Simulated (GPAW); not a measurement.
Records of electronic-structure calculations.

```json
{"subject": "How ZnS (Wurtzite-2H) absorbs and reflects light", "lattice_ang": [[3.7332, 0.0, 0.0], [-1.8666, 3.233, 0.0], [0.0, 0.0, 6.1067]], "atoms": [["Zn", 0.6667, 0.3333, 0.5], ["Zn", 0.3333, 0.6667, 0.0], ["S", 0.6667, 0.3333, 0.885], ["S", 0.3333, 0.6667, 0.385]], "method": "DFT, PBE, plane-wave PAW (GPAW data sets), scalar-relativistic, RPA, optical limit (and 2 further levels or steps)", "program": "GPAW 26.7.0", "settings_of_one_run": "response mesh 9×9×5, line width 0.12 eV, local field cutoff 50 eV, cutoff 550 eV, RPA kernel", "cost": "3 runs, 4.9 min in all on 1 thread of Arm Neoverse V1, shared host (the runs of this entry)", "notes": "The database entry behind the starting cell differs from later determinations by our own check (about 0.4 % short). The atoms keep their fractional positions in the strained cell; they aren’t relaxed. In this version of GPAW the matrix elements of the optical limit are incomplete, which can lower ε − 1 by up to a tenth where first-row anions or d states rule, and shift it by more in d metals. Excitons and phonon-assisted transitions are missing; PBE gaps are as a rule too small, which pulls the onset down and ε∞ up. Distinct maxima of Im ε, read by a parabola through the highest points, lie at 4.97 eV (7.9), 5.61 eV (9.6), 5.94 eV (9.9) and 7.08 eV (9.7) for E ∥ x.", "results": {"electronic_dielectric_constant_eps_infinity_mean_over_x_y_and_z_by_symmetry_where_fewer_were_run_rpa": "5.60", "main_peak_of_im_epsilon_first_axis": "5.94 eV"}}
```

[Machine, clock and banner lines and Python warnings are left out of the logs.]

[Logs are printed without paths, hosts, clocks, repeated set-up lines and the standing remarks that a program may print on its own settings, such as how far it seeks lower states.]

[Hosts, paths, dates, database ids (printed as entryN), source tags and the programs' standing remarks are cut or masked in the printed files.]
